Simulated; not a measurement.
Records of electronic-structure calculations.

```
PbS (Galena, Fm-3m): thermal expansion from first principles
1.0
     0.00000    2.92306    2.92306
     2.92306    0.00000    2.92306
     2.92306    2.92306    0.00000
Pb S
1 1
Direct
  0.00000 0.00000 0.00000
  0.50000 0.50000 0.50000
# method: DFT LDA, scalar-relativistic, plane waves, PAW
# program: unnamed code
# settings of one run: cutoff 487.2 eV, 12×12×12 k-mesh, Gaussian occupations, smearing width 0.01 eV, search for lower states off, highest temperature 800 K, menu sort converge, 2×2×2 q-mesh, PAW set soft 2
# cost: 8 runs, 46 min in all on 4 threads of Arm Neoverse V1, shared host (the runs of this entry)
# notes: The database entry behind the starting cell differs from later determinations by our own check (about 0.1 % short). The program’s warnings: thermal expansion settings. The q-mesh is coarse, and the expansion can converge slowly with it. The study on the 4×4×4 q-mesh stopped because modes went imaginary in one of its cells, a sign that the phase is near an instability or that the meshes are too coarse for it.
# settings of these figures: LDA, 487.2 eV, k 12×12×12, q 2×2×2
# C_P at 298 K: 25.62 J/mol-atom/K
# entropy at 298 K: 44.72 J/mol-atom/K
# isothermal bulk modulus at 298 K: 42.47 GPa
# volume at 298 K: 25.43 Å³/atom
```

[Logs are printed without paths, hosts, clocks, repeated set-up lines and the standing remarks that a program may print on its own settings, such as how far it seeks lower states.]

[Hosts, paths, dates, database ids (printed as entryN), source tags and the programs' standing remarks are cut or masked in the printed files.]

[A step with changed settings may run another functional than the one named; its input shows which.]
